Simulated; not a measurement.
# Cost against accuracy in the optics of TeMoS (model structure), part 2 of 2

Settings are changed, step by step, from a base run on TeMoS (model structure). The structure is a model built here, which may or may not match a known phase.

DFT, PBE, plane-wave PAW, default files, scalar-relativistic, independent-particle optical response without local fields.

So far. Step 4 (Spin-orbit coupling): The static polarisability goes from 9.71 to 9.76 Å, the least direct gap goes from 1.40 to 1.29 eV, the onset goes from 1.40 to 1.29 eV and the strongest peak, at 3.45 eV before, now lies at 2.65 eV (another peak of like height takes the lead), at 7.4 times the base run's time.

### 7. Functional LDA

The cell stays as it is, so only the potential changes with the functional.

This step: DFT, LDA, plane-wave PAW, default files, scalar-relativistic, independent-particle optical response without local fields.

Input file input.yaml:

```yaml
crystal:
  lattice:
    - [3.367173944, 0.0, 0.0]
    - [-1.683586972, 2.9160581745, 0.0]
    - [0.0, 0.0, 30.4871834033]
  atoms:
    - { symbol: Te, position: [0.6666666667, 0.3333333333, 0.258246725] }
    - { symbol: Mo, position: [0.0, 0.0, 0.3206928729] }
    - { symbol: S, position: [0.6666666667, 0.3333333333, 0.3689741153] }
  periodic: [true, true, false]
kpoints:
  mp_grid: { grid: [9, 9, 1] }
scf:
  occupations: { method: fixed }
hamiltonian:
  xc: lda
  pseudopotentials: { kind: paw }
output:
  optics:
    e_range: [0, 15]
    de: 0.05
    sigma: 0.05
    nscf_kmesh: { grid: [18, 18, 1] }
    bands: { spectra_wanted_up_to: 15 }
```

Launch:

```console
$ dft run input.yaml --threads 4 --pin off --max-ram 8192MiB --backend cpu --events-out ev --progress --plain --runs-dir out
```

Numbers of over 12 decimals in the logs are rounded to 6 here.

Log:

```text
[...]
Crystal: 3 atoms, lattice volume = 299.350 Å³
Basis set: ecut = 420 eV, 5897 PW (Γ)
Bands: 22, of which v1, the nominal top of the filled ones, is band 18 counted from 1 (17 counted from 0)
[...]
k-points: 12 of 81 (time reversal used)
[...]
SCF 1 converged in 15 iterations: F = -12541.107107 eV  dr2 = 3.16e-12
[...]
SCF converged after 15 iterations
Free energy (F): -12541.107107 eV
[...]
Fermi energy:    -5.357903 eV
[...]
(head of the table of spectra)
# eps_inf(xx yy zz) = 5.061078 5.061078 2.890051
# eps_inf_bands = all
# eps_inf_summed_bands(xx yy zz) = 5.041851 5.041851 2.872154
# eps_inf_completed(xx yy zz) = 5.061078 5.061078 2.890051
# k_sum = mesh_cells
# eps2_relative_error = 0.0014
# eps_inf_relative_error = 0.0038
# f_sum_n_eff(xx yy zz) = 23.691367 23.691367 23.917668 of n_electrons = 36.000000
# f_sum_n_eff_momentum_only(xx yy zz) = 20.208784 20.208784 20.364437
# n_bands = 73
# n_bands_set_by = photon_energy
# valid_up_to_ev = 21.749711
# evaluated_top_ev = 84.750000
# all_electron_strengths = true
# band_completion = completed
# lanczos_steps = 7
# wanted_up_to_ev = 15.000000
# change_inside_cells = 0.0004 (estimated)
```

Elapsed: 30 s, on 4 threads of Intel Xeon 6975P-C (Granite Rapids), shared host; peak memory 1.4 GiB; 1.9 min of CPU time.

Read-outs, printed or worked out from the files:

| Item | Value |
| --- | --- |
| static polarisability along x | 9.853 Å |
| onset (0.5 % absorbance, or the direct gap if higher) | 1.398 eV |
| strongest absorbance peak | 2.686 eV |
| peak absorbance | 27.41 % |
| least direct gap on the mesh | 1.398 eV |
| bands summed | 73 |
| spectra valid up to | 21.75 eV |
| program's estimate of the k-sum error in Im epsilon | 0.14 % |
| electrons in the f-sum | 23.69 |

The absorbance of the free sheet has structure finer than the step of the table below, so its rows give means over 0.5 eV, whole bins alone (the curve runs from 0 to 15 eV). Peaks (eV: height): base run 1.90: 16.9, 2.70: 23.8, 3.15: 24.5, 3.45: 26.1, 4.15: 20.0, 5.30: 18.8, 8.85: 14.8; functional LDA 1.90: 17.3, 2.70: 27.1, 3.15: 24.8, 3.40: 23.8, 4.10: 20.5, 5.25: 19.4, 8.80: 15.2.

The runs together. The absorbance of the free sheet by photon energy; means over each step:

```tsv
photon energy (eV)	base run (%)	functional LDA (%)
1.0	0	0
1.5	4.97	5.06
2.0	10.1	10.2
2.5	17.8	18.8
3.0	19.4	19.3
3.5	20.2	19.9
4.0	15.0	15.3
4.5	13.7	13.5
5.0	13.7	14.2
5.5	15.4	15.2
6.0	11.7	11.4
6.5	6.99	6.94
7.0	8.14	8.37
7.5	8.47	8.24
8.0	8.03	8.17
8.5	10.3	10.7
9.0	13.9	13.9
9.5	12.9	12.6
10.0	11.4	11.3
10.5	11.6	11.9
11.0	10.5	10.1
11.5	10.2	10.1
12.0	9.72	9.47
12.5	7.90	7.67
13.0	8.13	7.94
13.5	7.69	7.70
14.0	7.13	6.97
14.5	6.30	6.24
```

The static polarisability goes from 9.71 to 9.85 Å, the least direct gap stays at 1.40 eV, the onset stays at 1.40 eV and the strongest peak goes from 3.45 to 2.69 eV, at about the same cost.

### 8. Settings drawn wide

A setting or two is moved away from the usual value to see whether the spectrum cares.

This step: DFT, PBE, plane-wave PAW, default files, scalar-relativistic, independent-particle optical response without local fields.

Changes to input.yaml since step 7:

```diff
@@ -14,4 +14,5 @@
   occupations: { method: fixed }
+  algorithm: density_mixing
 hamiltonian:
-  xc: lda
+  xc: pbe
   pseudopotentials: { kind: paw }
```

Log:

```text
[...]
Crystal: 3 atoms, lattice volume = 299.350 Å³
Basis set: ecut = 420 eV, 5897 PW (Γ)
Bands: 22, of which v1, the nominal top of the filled ones, is band 18 counted from 1 (17 counted from 0)
[...]
k-points: 12 of 81 (time reversal used)
[...]
SCF 1 converged in 11 iterations: F = -12839.569688 eV  dr2 = 4.82e-12
[...]
SCF converged after 11 iterations
Free energy (F): -12839.569688 eV
[...]
Fermi energy:    -5.112418 eV
[...]
(head of the table of spectra)
# eps_inf(xx yy zz) = 5.001408 5.001408 2.869971
# eps_inf_bands = all
# eps_inf_summed_bands(xx yy zz) = 4.982404 4.982404 2.852291
# eps_inf_completed(xx yy zz) = 5.001408 5.001408 2.869971
# k_sum = mesh_cells
# eps2_relative_error = 0.0014
# eps_inf_relative_error = 0.0038
# f_sum_n_eff(xx yy zz) = 23.730062 23.730062 23.959586 of n_electrons = 36.000000
# f_sum_n_eff_momentum_only(xx yy zz) = 20.168293 20.168293 20.320101
# n_bands = 74
# n_bands_set_by = photon_energy
# valid_up_to_ev = 21.731306
# evaluated_top_ev = 84.850000
# all_electron_strengths = true
# band_completion = completed
# lanczos_steps = 7
# wanted_up_to_ev = 15.000000
# change_inside_cells = 0.0004 (estimated)
```

Run time: 30 s. Hardware: 4 threads; peak memory 1.4 GiB; 1.9 min of CPU time.

This step gave:

| Property | Result |
| --- | --- |
| static polarisability along x | 9.708 Å |
| onset (0.5 % absorbance, or the direct gap if higher) | 1.402 eV |
| strongest absorbance peak | 3.454 eV |
| peak absorbance | 26.07 % |
| least direct gap on the mesh | 1.402 eV |
| bands summed | 74 |
| spectra valid up to | 21.73 eV |
| electrons in the f-sum | 23.73 |

The absorbance of the free sheet has structure finer than the step of the table below, so its rows give means over 0.25 eV, whole bins alone (the curve runs from 0 to 15 eV). Peaks (eV: height): base run 1.900: 16.9, 2.700: 23.8, 3.150: 24.5, 3.450: 26.1, 4.150: 20.0, 5.300: 18.8, 8.850: 14.8; settings drawn wide 1.900: 16.9, 2.700: 23.8, 3.150: 24.5, 3.450: 26.1, 4.150: 20.0, 5.300: 18.8, 8.850: 14.8.

The runs together. The absorbance of the free sheet by photon energy; means over each step:

```tsv
photon energy (eV)	base run (%)	settings drawn wide (%)
1.00	0	0
1.25	0.203	0.203
1.50	5.33	5.33
1.75	11.1	11.1
2.00	10.7	10.7
2.25	9.15	9.15
2.50	17.8	17.8
2.75	20.6	20.6
3.00	18.0	18.0
3.25	21.5	21.5
3.50	22.4	22.4
3.75	14.9	14.9
4.00	14.9	14.9
4.25	15.2	15.2
4.50	14.9	14.9
4.75	11.0	11.0
5.00	14.1	14.1
5.25	17.0	17.0
5.50	15.9	15.9
5.75	12.5	12.5
6.00	11.9	11.9
6.25	7.68	7.68
6.50	7.59	7.59
6.75	7.58	7.58
7.00	8.45	8.45
7.25	7.47	7.47
7.50	8.89	8.89
7.75	8.48	8.48
8.00	7.61	7.61
8.25	9.24	9.24
8.50	9.61	9.61
8.75	13.5	13.5
9.00	13.8	13.8
9.25	13.0	13.0
9.50	13.0	13.0
9.75	12.1	12.1
10.00	11.0	11.0
10.25	12.0	12.0
10.50	11.5	11.5
10.75	11.7	11.7
11.00	10.5	10.5
11.25	9.48	9.48
11.50	10.5	10.5
11.75	10.6	10.6
12.00	9.77	9.77
12.25	8.32	8.32
12.50	8.06	8.06
12.75	7.26	7.26
13.00	8.36	8.36
13.25	8.36	8.36
13.50	7.67	7.67
13.75	7.18	7.18
14.00	7.06	7.06
14.25	6.96	6.96
14.50	6.30	6.30
14.75	5.78	5.78
```

The static polarisability stays at 9.71 Å, the least direct gap stays at 1.40 eV, the onset stays at 1.40 eV and the strongest peak stays at 3.45 eV, at about the same cost.

### 9. Cost and result

Missteps, static runs and runs along another axis are left out of this table.

Times are for 4 threads of Intel Xeon 6975P-C (Granite Rapids), shared host. The series side by side:

```tsv
no.	run	strongest absorbance peak (eV)	static polarisability along x (Å)	onset (0.5 % absorbance, or the direct gap if higher) (eV)	time	memory (GiB)
1	spectrum	3.454	9.708	1.402	30 s	1.4
2	spin-orbit coupling	2.651	9.757	1.290	3.7 min	3.3
3	uniaxial strain, x +4.0 %	2.297	10.26	1.263	57 s	2.0
4	functional LDA	2.686	9.853	1.398	30 s	1.4
5	settings drawn wide	3.454	9.708	1.402	30 s	1.4
```

### 10. What came out

```json
{
 "static polarisability along x": "9.71 Å",
 "onset (0.5 % absorbance, or the direct gap if higher)": "1.40 eV",
 "strongest absorbance peak": "3.45 eV",
 "peak absorbance": "26.1 %"
}
```

In words: The static polarisability, missteps apart, moves most in “uniaxial strain, x +4.0 %” (+6 %) and “functional LDA” (+1 %). It changes by under 1 % in “spin-orbit coupling” and “settings drawn wide”. Lines 0.05 eV wide carry a tail of absorption under the direct gap, past the threshold already at 1.35 eV. Excitons and phonon-assisted transitions are missing, and so are local fields; PBE gaps are as a rule too small, which pulls the onset down and the polarisability up. In the base run ε includes the program's bounded estimate of what the bands above those summed add. Spin-orbit coupling is left out of the base run although heavy atoms are present. In the base run the cell is 30.5 Å high, and the in-plane polarisability is (ε − 1) times that height over 4π; a run in another cell uses its own height.

[Logs are printed without paths, hosts, clocks, repeated set-up lines and the standing remarks that a program may print on its own settings, such as how far it seeks lower states.]

[Hosts, paths, dates, database ids (printed as entryN), source tags and the programs' standing remarks are cut or masked in the printed files.]
